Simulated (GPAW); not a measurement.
# N K-edge XANES of HfBrN (R-3m), part 2 of 3

What does one-electron theory with a core hole give for the N K edge of HfBrN (R-3m)?

GPAW 26.7.0; X-ray absorption from dipole matrix elements to empty bands, plane-wave PAW LDA.

So far. Step 2 (Ground state of the crystal): The mesh shows a gap of 1.86 eV, so the hole is first treated in a charged cell, without the excited electron. Step 3 (Spectrum without a core hole, ): The time allowed ran out, so this step gives no result.

## (5) Spectrum with FCH, N atom 5

The holes are 7.2 Å apart. In GPAW the data set carries the hole's charge, so charge=0 means a charged cell and charge=-1 a neutral one. The excited electron is left out and a uniform background balances the charge. After the field has converged, empty bands are computed with the density fixed and the dipole matrix elements are summed.

The absorber has 3 Hf at 2.12 Å and 1 Hf at 2.14 Å (distorted tetrahedral, site symmetry 3m).

xas.py reads:

```python
import numpy as np
from ase import Atoms
from ase.parallel import parprint, paropen
from gpaw import GPAW, PW, FermiDirac, Mixer, MixerDif, setup_paths
from gpaw.test import gen
setup_paths.insert(0, '.')
gen('N', name='fch1s', xcname='LDA', corehole=(1, 0, 1), write_xml=True)
from gpaw.mpi import world
world.barrier()

atoms = Atoms('Hf8Br8N8',
    cell=[[-3.60451009, 6.24319461, 0],
     [-3.60451009, -6.24319461, 0],
     [3.60451009, -2.08106487, 10.06582497]],
    scaled_positions=[[0.58153824, 0.79076912, 0.37230736],
     [0.58153824, 0.29076912, 0.37230736],
     [0.08153824, 0.29076912, 0.37230736],
     [0.08153824, 0.79076912, 0.37230736],
     [0.41846176, 0.20923088, 0.62769264],
     [0.41846176, 0.70923088, 0.62769264],
     [0.91846176, 0.70923088, 0.62769264],
     [0.91846176, 0.20923088, 0.62769264],
     [0.21599704, 0.60799852, 0.82399556],
     [0.21599704, 0.10799852, 0.82399556],
     [0.71599704, 0.10799852, 0.82399556],
     [0.71599704, 0.60799852, 0.82399556],
     [0.78400296, 0.39200148, 0.17600444],
     [0.78400296, 0.89200148, 0.17600444],
     [0.28400296, 0.89200148, 0.17600444],
     [0.28400296, 0.39200148, 0.17600444],
     [0.72353648, 0.86176824, 0.58530472],
     [0.72353648, 0.36176824, 0.58530472],
     [0.22353648, 0.36176824, 0.58530472],
     [0.22353648, 0.86176824, 0.58530472],
     [0.27646352, 0.13823176, 0.41469528],
     [0.27646352, 0.63823176, 0.41469528],
     [0.77646352, 0.63823176, 0.41469528],
     [0.77646352, 0.13823176, 0.41469528]],
    pbc=True)
atoms.calc = calc = GPAW(legacy_gpaw=True, mode=PW(500, force_complex_dtype=True), xc='LDA', setups={16: 'fch1s'},
    kpts={'size': (2, 2, 2), 'gamma': True}, occupations=FermiDirac(0.02),
    charge=0, mixer=Mixer(0.1, 5, 50), maxiter=150,
    convergence={'density': 0.0001, 'eigenstates': 1e-6}, txt='scf.txt')
energy = atoms.get_potential_energy() + calc.get_reference_energy()
ef = calc.get_fermi_level()
out = dict(energy=energy, fermi=ef, forces=atoms.get_forces().tolist())
parprint(f'all-electron energy {energy:.4f} eV, Fermi level {ef:.4f} eV')
ev = np.array([[calc.get_eigenvalues(k, s) for k in range(len(calc.get_ibz_k_points()))] for s in range(calc.get_number_of_spins())])
out['homo'], out['lumo'], out['counts'] = ev[ev < ef].max(), ev[ev > ef].min(), sorted(set((ev < ef).sum((0, 2)).tolist()))
out['filled'] = (ev[:, 0] < ef).sum(1).tolist()

from ase.units import Ha
from gpaw.xas import dipole_matrix_elements
nb = int(calc.get_number_of_electrons() / 2) + 311
top, nb = nb, nb + 8 + nb // 12
nscf = calc.fixed_density(kpts={'size': (3, 3, 3), 'gamma': True}, nbands=nb,
    convergence={'bands': top, 'eigenstates': 5e-3}, maxiter=60, txt='nscf.txt')
cell = atoms.cell.array
ops = [cell.T @ U.T @ np.linalg.inv(cell.T) for U in nscf.wfs.kd.symmetry.op_scc]
filled = [96]  # bands filled in the ground state, by spin
E = np.arange(-6, 34, 0.1)
fwhm = np.interp(E, [4, 25], [0.9, 3.5])
Y, X, zero, highest = 0, 0, 1e9, 1e9
for spin in range(nscf.get_number_of_spins()):
    wfs = nscf.wfs
    mine = wfs.bd.get_slice()  # this rank's bands
    A = dipole_matrix_elements(wfs.setups[16])
    eps = np.zeros((wfs.kd.nibzkpts, nb))
    d = np.zeros((3, A.shape[1], wfs.kd.nibzkpts, nb), complex)
    for kpt in wfs.kpt_u:
        if kpt.s == spin and 16 in kpt.P_ani:
            eps[kpt.k, mine] = kpt.eps_n * Ha
            d[:, :, kpt.k, mine] = (kpt.weight * wfs.nspins / 2) ** 0.5 * np.inner(A, kpt.P_ani[16])
    world.sum(eps)
    world.sum(d)
    T = np.einsum('amkn,bmkn->abkn', d, d.conj()).real
    T = sum(np.einsum('ai,ijkn,bj->abkn', R, T, R) for R in ops) / len(ops)
    empty = np.ones_like(eps, bool) & (np.arange(nb) >= filled[spin])
    zero, highest = min(zero, eps[empty].min()), min(highest, eps[:, top - 1].min())
    lines = [(eps, T, empty)] if spin == 0 else lines + [(eps, T, empty)]
for eps, T, empty in lines:
    f = np.einsum('aakn->akn', T).reshape(3, -1)
    x = eps.ravel() - zero
    w = np.interp(x, E, fwhm) / 2.35482
    g = np.exp(-0.5 * ((E[:, None] - x) / w) ** 2) / (w * (2 * np.pi) ** 0.5)
    Y = Y + (f * empty.ravel()) @ g.T
    X = X + (f * ~empty.ravel()) @ g.T
out.update(E=E.round(2).tolist(), xas=Y.tolist(), xes=X.tolist(), zero=zero, valid=highest - zero, nk=len(eps), nb=nb)
for i in range(0, len(E), 10):
    parprint(f'{E[i]:7.2f}', *(f'{v:10.3e}' for v in Y[:, i]))
import json
with paropen('out.json', 'w') as f:
    json.dump(out, f)
```

Command:

```bash
OMP_NUM_THREADS=1 mpirun -n 4 gpaw python xas.py
```

Numbers of over 12 decimals in the logs are rounded to 6 here.

The program printed:

```text
Input parameters:
  convergence: {density: 0.0001,
                eigenstates: 1e-06}
  kpts: {gamma: True,
         size: (2, 2, 2)}
  maxiter: 150
  mixer: {backend: pulay,
          beta: 0.1,
          method: separate,
          nmaxold: 5,
          weight: 50}
  mode: {ecut: 500.0,
         force_complex_dtype: True,
         name: pw}
  occupations: {fixmagmom: False,
                name: fermi-dirac,
                width: 0.02}
  setups: {16: fch1s}

Initialize ...

[... PAW data sets ...]

Reference energy: -3854981.238314  # eV

Spin-paired calculation

[... convergence settings ...]
Symmetries present (total): 2
  [... symmetry matrices ...]

8 k-points: 2 x 2 x 2 Monkhorst-Pack grid + [1/4,1/4,1/4]
6 k-points in the irreducible part of the Brillouin zone
       k-points in crystal coordinates                weights
   0:     0.00000000    0.00000000    0.00000000          1/8
   1:     0.00000000    0.00000000    0.50000000          1/8
   2:     0.50000000    0.00000000    0.00000000          2/8
   3:     0.50000000    0.00000000    0.50000000          2/8
   4:     0.50000000    0.50000000    0.00000000          1/8
   5:     0.50000000    0.50000000    0.50000000          1/8

Wave functions: Plane wave expansion
  Cutoff energy: 500.000 eV
  Number of coefficients (min, max): 11467, 11530
  Pulay-stress correction: 0.000000 eV/Ang^3 (de/decut=0.000000)
  Using FFTW library
  Wavefunction extrapolation:
    Improved wavefunction reuse through dual PAW basis

Occupation numbers: Fermi-Dirac:
  width: 0.0200  # eV

Eigensolver
   Davidson(niter=2)

Densities:
  Coarse grid: 60*60*60 grid
  Fine grid: 120*120*120 grid
  Total Charge: 1.000000

Density mixing:
  Method: separate
  Backend: pulay
  Linear mixing parameter: 0.1
  old densities: 5
  Width of damping distribution: 1.1
  Damping of long wavelength oscillations: 50

[... Hamiltonian set-up ...]
Number of atoms: 24
Number of atomic orbitals: 168
Number of bands in calculation: 120
Number of valence electrons: 192
Bands to converge: occupied

... initialized

Initializing position-dependent things.

Density initialized from atomic densities
Creating initial wave functions:
  120 bands from LCAO basis set

                          Br

                   Br Hf    Br

               Hf   NBr Hf
                      N
              N   Hf   N
               N    Hf  N
                N
              Hf BN    Hf

          Br    Hf Br

            Br

Atomic positions and initial magnetic moments

Positions:
   0 Hf    -3.604510   -2.081065    3.747581    ( 0.0000,  0.0000,  0.0000)
   1 Hf    -1.802255    1.040532    3.747581    ( 0.0000,  0.0000,  0.0000)
   2 Hf    -0.000000   -2.081065    3.747581    ( 0.0000,  0.0000,  0.0000)
   3 Hf    -1.802255   -5.202662    3.747581    ( 0.0000,  0.0000,  0.0000)
   4 Hf     0.000000    0.000000    6.318244    ( 0.0000,  0.0000,  0.0000)
   5 Hf    -1.802255   -3.121597    6.318244    ( 0.0000,  0.0000,  0.0000)
   6 Hf    -3.604510    0.000000    6.318244    ( 0.0000,  0.0000,  0.0000)
[...]
21 N     -1.802255   -3.121597    4.174250    ( 0.0000,  0.0000,  0.0000)
  22 N     -3.604510   -0.000000    4.174250    ( 0.0000,  0.0000,  0.0000)
  23 N     -1.802255    3.121597    4.174250    ( 0.0000,  0.0000,  0.0000)

Unit cell:
           periodic     x           y           z      points  spacing
  1. axis:    yes   -3.604510    6.243195    0.000000    60     0.0962
  2. axis:    yes   -3.604510   -6.243195    0.000000    60     0.1019
  3. axis:    yes    3.604510   -2.081065   10.065825    60     0.1678

  Lengths:   7.209020   7.209020  10.892390
  Angles:   90.000000 109.324628 120.000000

Effective grid spacing dv^(1/3) = 0.1280

iter:   1  -263.231590
iter:   2  -233.220699   -0.13  -0.86
iter:   3  -222.524373   -0.22  -1.02
iter:   4  -217.763542   -0.19  -1.16
iter:   5  -217.587026   -1.30  -1.43
iter:   6  -217.724960   -1.59  -1.56
iter:   7  -217.491336   -1.28  -1.82
iter:   8  -217.315191   -2.19  -2.15
iter:   9  -217.301460   -3.36  -2.36
iter:  10  -217.299032c  -2.79  -2.53
iter:  11  -217.293529c  -4.01  -2.79
iter:  12  -217.294078c  -3.27  -2.99
iter:  13  -217.292597c  -4.66  -3.10
iter:  14  -217.292509c  -4.80  -3.34
iter:  15  -217.292454c  -5.40  -3.42
iter:  16  -217.292442c  -6.42c -3.60
iter:  17  -217.292448c  -6.34c -3.74
iter:  18  -217.292455c  -6.52c -3.99
iter:  19  -217.292462c  -5.57  -4.16c
iter:  20  -217.292450c  -6.84c -4.19c

Converged after 20 iterations.

Dipole moment: (-0.136410, 0.170764, 0.292129) |e|*Ang

Energy contributions relative to reference atoms: (reference = -3854981.238314)

Kinetic:        +86.022993
Potential:     -122.796079
External:        +0.000000
XC:            -177.206305
Entropy (-ST):   -0.000000
Local:           -3.313059
SIC:             +0.000000
--------------------------
Free energy:   -217.292450
Extrapolated:  -217.292450

Showing only first 2 kpts
 Kpt  Band  Eigenvalues  Occupancy
  0    94      4.87581    2.00000
  0    95      5.16015    2.00000
  0    96      7.96433    0.00000
  0    97      7.96434    0.00000

  1    94      4.89744    2.00000
  1    95      4.89744    2.00000
  1    96      7.93818    0.00000
[...]
Fermi level: 5.79245

Gap: 2.088 eV
Transition (v -> c):
  (s=0, k=0, n=95, [0.00, 0.00, 0.00]) -> (s=0, k=2, n=96, [0.50, 0.00, 0.00])
Direct/indirect transitions are different
Direct gap: 2.414 eV
Transition at: (s=0, k=2, n=95, [0.50, 0.00, 0.00])

Forces in eV/Ang:
  0 Hf    0.00000   -0.00001   -1.87096
  1 Hf    0.19157   -0.11060   -0.41614
  2 Hf    0.00000    0.22121   -0.41614
  3 Hf   -0.19157   -0.11060   -0.41614
  4 Hf    0.00000   -0.00000    0.03819
  5 Hf    1.15505   -0.66687    0.24282
  6 Hf    0.00000    1.33373    0.24283
[...]
21 N    -0.65237    0.37664    0.63699
 22 N     0.00000   -0.75330    0.63699
 23 N     0.65237    0.37664    0.63699
Scalar-relativistic atomic LDA calculation for N (Nitrogen, Z=7)
Core hole in 1s state (1s occupation: 1.0)
300 radial gridpoints.
|------------------------------------------------|
|------------------------------------------------|
[... the atom generator's iteration count ...]

Energy contributions:
-------------------------
Kinetic:      +38.530757
XC:            -4.452581
Potential:    -72.816894
-------------------------
Total:        -38.738717

state      eigenvalue         ekin         rmax
-----------------------------------------------
1s^1.0 :   -16.643762    23.347388        0.145
2s^2.0 :    -1.332146     3.154276        0.915
2p^3.0 :    -0.925852     2.958273        0.782
-----------------------------------------------
(units: Bohr and Hartree)

Generating PAW setup
Kinetic energy of the core from tauc = 23.362075
Cutoffs:
rc(s)=1.140
rc(p)=1.000
rc(d)=1.090
rc(vbar)=1.120
rc(comp)=1.090
rc(nct)=1.140

Kinetic energy of the core states: 23.347388
Charge: 1.0
Core electrons: 1.0
Valence electrons: 5.0
Pseudo-core charge: 0.003881
Shape function alpha=8.417
Pseudo-electron charge 4.904142
state    eigenvalue         norm
--------------------------------
2s(2) :    -1.332146     1.098259
*s    :    -0.332146
2p(3) :    -0.925852     0.901248
*p    :     0.074148
*d    :     0.000000
--------------------------------

Diagonalizing with gridspacing h=0.050

state   all-electron     PAW
-------------------------------
2s:      -1.332146    -1.333594
2p:      -0.925852    -0.929974
*d:                   -0.063788
*f:                   -0.013854
-------------------------------
<dir> UserWarning: Initial realspace grid (40,40,60) inconsistent with symmetries.
  warnings.warn(
<dir> UserWarning: Initial realspace grid (40,40,60) inconsistent with symmetries.
  warnings.warn(
<dir> UserWarning: Using symmetrized grid: (60,60,60).

  warnings.warn('Using symmetrized grid: ({},{},{}).\n'.format(*N_c))
<dir> UserWarning: Using symmetrized grid: (60,60,60).

  warnings.warn('Using symmetrized grid: ({},{},{}).\n'.format(*N_c))
<dir> UserWarning: Initial realspace grid (40,40,60) inconsistent with symmetries.
  warnings.warn(
<dir> UserWarning: Using symmetrized grid: (60,60,60).

  warnings.warn('Using symmetrized grid: ({},{},{}).\n'.format(*N_c))
<dir> UserWarning: Initial realspace grid (40,40,60) inconsistent with symmetries.
  warnings.warn(
<dir> UserWarning: Using symmetrized grid: (60,60,60).

  warnings.warn('Using symmetrized grid: ({},{},{}).\n'.format(*N_c))
all-electron energy -3855198.5308 eV, Fermi level 5.7924 eV
[...]
31.00  6.058e-05  6.058e-05  6.589e-05
  32.00  6.552e-05  6.552e-05  7.145e-05
  33.00  7.194e-05  7.194e-05  7.529e-05
```

Elapsed: 15 min, on 4 MPI ranks of Arm Neoverse V1, shared host; peak memory 0.96 GiB.

The N K spectrum, N atom 5, full core hole (charged cell) (energy from the lowest empty level; intensity scaled to a mean of 1 over the first 20 eV; polarised curves are means over the symmetry-equivalent atoms):

| E (eV) | isotropic | ε ⊥ c | ε ∥ c |
| --- | --- | --- | --- |
| -2.0 | 0.00 | 0.00 | 0.00 |
| -1.5 | 0.00 | 0.00 | 0.00 |
| -1.0 | 0.00 | 0.00 | 0.00 |
| -0.5 | 0.03 | 0.05 | 0.00 |
| 0.0 | 0.21 | 0.30 | 0.01 |
| 0.5 | 0.52 | 0.73 | 0.10 |
| 1.0 | 0.74 | 0.81 | 0.60 |
| 1.5 | 1.20 | 1.02 | 1.57 |
| 2.0 | 1.31 | 1.22 | 1.47 |
| 2.5 | 1.02 | 1.10 | 0.87 |
| 3.0 | 0.89 | 0.81 | 1.06 |
| 3.5 | 1.24 | 1.07 | 1.59 |
| 4.0 | 2.42 | 2.30 | 2.65 |
| 4.5 | 2.93 | 3.06 | 2.66 |
| 5.0 | 1.87 | 2.06 | 1.50 |
| 5.5 | 1.43 | 1.64 | 1.01 |
| 6.0 | 1.33 | 1.54 | 0.89 |
| 6.5 | 1.02 | 1.08 | 0.90 |
| 7.0 | 0.90 | 0.89 | 0.92 |
| 7.5 | 0.91 | 0.93 | 0.87 |
| 8.0 | 0.82 | 0.84 | 0.78 |
| 8.5 | 0.74 | 0.73 | 0.77 |
| 9.0 | 0.79 | 0.75 | 0.88 |
| 9.5 | 0.88 | 0.82 | 1.00 |
| 10.0 | 0.90 | 0.85 | 0.99 |
| 10.5 | 0.89 | 0.89 | 0.89 |
| 11.0 | 0.91 | 0.95 | 0.82 |
| 11.5 | 0.96 | 1.03 | 0.82 |
| 12.0 | 1.04 | 1.10 | 0.92 |
| 12.5 | 1.13 | 1.14 | 1.10 |
| 13.0 | 1.19 | 1.16 | 1.27 |
| 13.5 | 1.18 | 1.11 | 1.32 |
| 14.0 | 1.09 | 1.01 | 1.24 |
| 14.5 | 0.97 | 0.91 | 1.08 |
| 15.0 | 0.86 | 0.83 | 0.91 |
| 15.5 | 0.77 | 0.78 | 0.75 |
| 16.0 | 0.69 | 0.72 | 0.62 |
| 16.5 | 0.62 | 0.66 | 0.53 |
| 17.0 | 0.56 | 0.61 | 0.47 |
| 17.5 | 0.53 | 0.58 | 0.44 |
| 18.0 | 0.53 | 0.57 | 0.44 |
| 18.5 | 0.54 | 0.58 | 0.46 |
| 19.0 | 0.56 | 0.59 | 0.50 |
| 19.5 | 0.59 | 0.61 | 0.55 |
| 20.0 | 0.62 | 0.63 | 0.61 |
| 20.5 | 0.66 | 0.67 | 0.65 |
| 21.0 | 0.69 | 0.69 | 0.68 |
| 21.5 | 0.71 | 0.71 | 0.70 |
| 22.0 | 0.70 | 0.71 | 0.69 |
| 22.5 | 0.68 | 0.69 | 0.66 |
| 23.0 | 0.64 | 0.65 | 0.63 |
| 23.5 | 0.61 | 0.61 | 0.60 |
| 24.0 | 0.58 | 0.57 | 0.59 |
| 24.5 | 0.56 | 0.54 | 0.58 |
| 25.0 | 0.54 | 0.52 | 0.58 |
| 25.5 | 0.54 | 0.51 | 0.59 |
| 26.0 | 0.54 | 0.50 | 0.60 |
| 26.5 | 0.53 | 0.49 | 0.61 |
| 27.0 | 0.52 | 0.48 | 0.61 |
| 27.5 | 0.51 | 0.47 | 0.61 |
| 28.0 | 0.50 | 0.45 | 0.60 |
| 28.5 | 0.49 | 0.45 | 0.57 |
| 29.0 | 0.48 | 0.45 | 0.55 |
| 29.5 | 0.48 | 0.45 | 0.53 |
| 30.0 | 0.48 | 0.46 | 0.51 |
| 30.5 | 0.48 | 0.47 | 0.51 |
| 31.0 | 0.50 | 0.49 | 0.53 |
| 31.5 | 0.52 | 0.50 | 0.55 |
| 32.0 | 0.54 | 0.53 | 0.57 |

Main maxima below 24 eV (height): 1.8 eV (1.34), 4.4 eV (3.01), 13.2 eV (1.20) and 21.6 eV (0.71). A K edge sees empty p states; the first features are N p mixed into the empty d states of the Hf neighbours, and the broad ones above probably into the cations' higher empty bands.

The hole costs E(hole) − E(ground) = 394.15 eV, and the lowest empty level of the hole cell on the spectrum's mesh lies at 6.83 eV, which puts the zero at 400.98 eV. One term is added: -7.76 eV, since the hole is spin-paired here and a spin-polarised one costs that much less in the free atom (computed apart). The photon energy is then 393.22 eV. The functional and the charged cell's background leave an error in such absolute values: in the free atom LDA prices this hole 3.5 eV below PBE (computed apart), and PBE is itself good to a few eV.

## (6) Excitation energy, N atom 5

With the excited electron kept in the cell the system stays neutral, and the energy difference is an excitation energy by itself. In a small cell that electron takes up a good share of the lowest empty band, or all of one, which shifts the value from the true onset.

Changed against the first core-hole run: core hole to XCH, with the smearing that suits a partly filled band.

scf.py reads:

```python
import numpy as np
from ase import Atoms
from ase.parallel import parprint, paropen
from gpaw import GPAW, PW, FermiDirac, Mixer, MixerDif, setup_paths
from gpaw.test import gen
setup_paths.insert(0, '.')
gen('N', name='fch1s', xcname='LDA', corehole=(1, 0, 1), write_xml=True)
from gpaw.mpi import world
world.barrier()

atoms = Atoms('Hf8Br8N8',
    cell=[[-3.60451009, 6.24319461, 0],
     [-3.60451009, -6.24319461, 0],
     [3.60451009, -2.08106487, 10.06582497]],
    scaled_positions=[[0.58153824, 0.79076912, 0.37230736],
     [0.58153824, 0.29076912, 0.37230736],
     [0.08153824, 0.29076912, 0.37230736],
     [0.08153824, 0.79076912, 0.37230736],
     [0.41846176, 0.20923088, 0.62769264],
     [0.41846176, 0.70923088, 0.62769264],
     [0.91846176, 0.70923088, 0.62769264],
     [0.91846176, 0.20923088, 0.62769264],
     [0.21599704, 0.60799852, 0.82399556],
     [0.21599704, 0.10799852, 0.82399556],
     [0.71599704, 0.10799852, 0.82399556],
     [0.71599704, 0.60799852, 0.82399556],
     [0.78400296, 0.39200148, 0.17600444],
     [0.78400296, 0.89200148, 0.17600444],
     [0.28400296, 0.89200148, 0.17600444],
     [0.28400296, 0.39200148, 0.17600444],
     [0.72353648, 0.86176824, 0.58530472],
     [0.72353648, 0.36176824, 0.58530472],
     [0.22353648, 0.36176824, 0.58530472],
     [0.22353648, 0.86176824, 0.58530472],
     [0.27646352, 0.13823176, 0.41469528],
     [0.27646352, 0.63823176, 0.41469528],
     [0.77646352, 0.63823176, 0.41469528],
     [0.77646352, 0.13823176, 0.41469528]],
    pbc=True)
atoms.calc = calc = GPAW(legacy_gpaw=True, mode=PW(500, force_complex_dtype=True), xc='LDA', setups={16: 'fch1s'},
    kpts={'size': (2, 2, 2), 'gamma': True}, occupations=FermiDirac(0.04),
    charge=-1, mixer=Mixer(0.1, 5, 50), maxiter=150,
    convergence={'density': 0.0001, 'eigenstates': 1e-6}, txt='scf.txt')
energy = atoms.get_potential_energy() + calc.get_reference_energy()
ef = calc.get_fermi_level()
out = dict(energy=energy, fermi=ef, forces=atoms.get_forces().tolist())
parprint(f'all-electron energy {energy:.4f} eV, Fermi level {ef:.4f} eV')
ev = np.array([[calc.get_eigenvalues(k, s) for k in range(len(calc.get_ibz_k_points()))] for s in range(calc.get_number_of_spins())])
out['homo'], out['lumo'], out['counts'] = ev[ev < ef].max(), ev[ev > ef].min(), sorted(set((ev < ef).sum((0, 2)).tolist()))
out['filled'] = (ev[:, 0] < ef).sum(1).tolist()
import json
with paropen('out.json', 'w') as f:
    json.dump(out, f)
```

Command:

```bash
OMP_NUM_THREADS=1 mpirun -n 4 gpaw python scf.py
```

The program printed:

```text
Input parameters:
  charge: -1
  convergence: {density: 0.0001,
                eigenstates: 1e-06}
  kpts: {gamma: True,
         size: (2, 2, 2)}
  maxiter: 150
  mixer: {backend: pulay,
          beta: 0.1,
          method: separate,
          nmaxold: 5,
          weight: 50}
  mode: {ecut: 500.0,
         force_complex_dtype: True,
         name: pw}
  occupations: {fixmagmom: False,
[...]
warnings.warn('Using symmetrized grid: ({},{},{}).\n'.format(*N_c))
<dir> UserWarning: Using symmetrized grid: (60,60,60).

  warnings.warn('Using symmetrized grid: ({},{},{}).\n'.format(*N_c))
<dir> UserWarning: Initial realspace grid (40,40,60) inconsistent with symmetries.
  warnings.warn(
<dir> UserWarning: Using symmetrized grid: (60,60,60).

  warnings.warn('Using symmetrized grid: ({},{},{}).\n'.format(*N_c))
all-electron energy -3855191.1580 eV, Fermi level 7.5387 eV
[key lines of the parts left out:]
Converged after 18 iterations.
Dipole moment: (-0.149254, 0.152354, 0.203449) |e|*Ang
Free energy:   -209.943055
Fermi level: 7.53867
```

Elapsed: 2.7 min, on 4 MPI ranks; peak memory 0.51 GiB.

The total-energy difference is 401.52 eV. With the free-atom term of -7.76 eV for this edge, the photon energy is 393.76 eV.

[end of part 2 of 3]

[Banner, clock and machine lines of the logs are left out without a mark of their own.]

[Logs are printed without paths, hosts, clocks, repeated set-up lines and the standing remarks that a program may print on its own settings, such as how far it seeks lower states.]

[Hosts, paths, dates, database ids (printed as entryN), source tags and the programs' standing remarks are cut or masked in the printed files.]

[Lists of maxima count a maximum above −3 eV only where it reaches 4 % of the highest in the window and stands out from its surroundings by 2 % of it (1.5 % where it reaches 55 %); shoulders and weaker maxima are passed over, and of the rest the first, up to two pre-edge ones and the few strongest are named.]
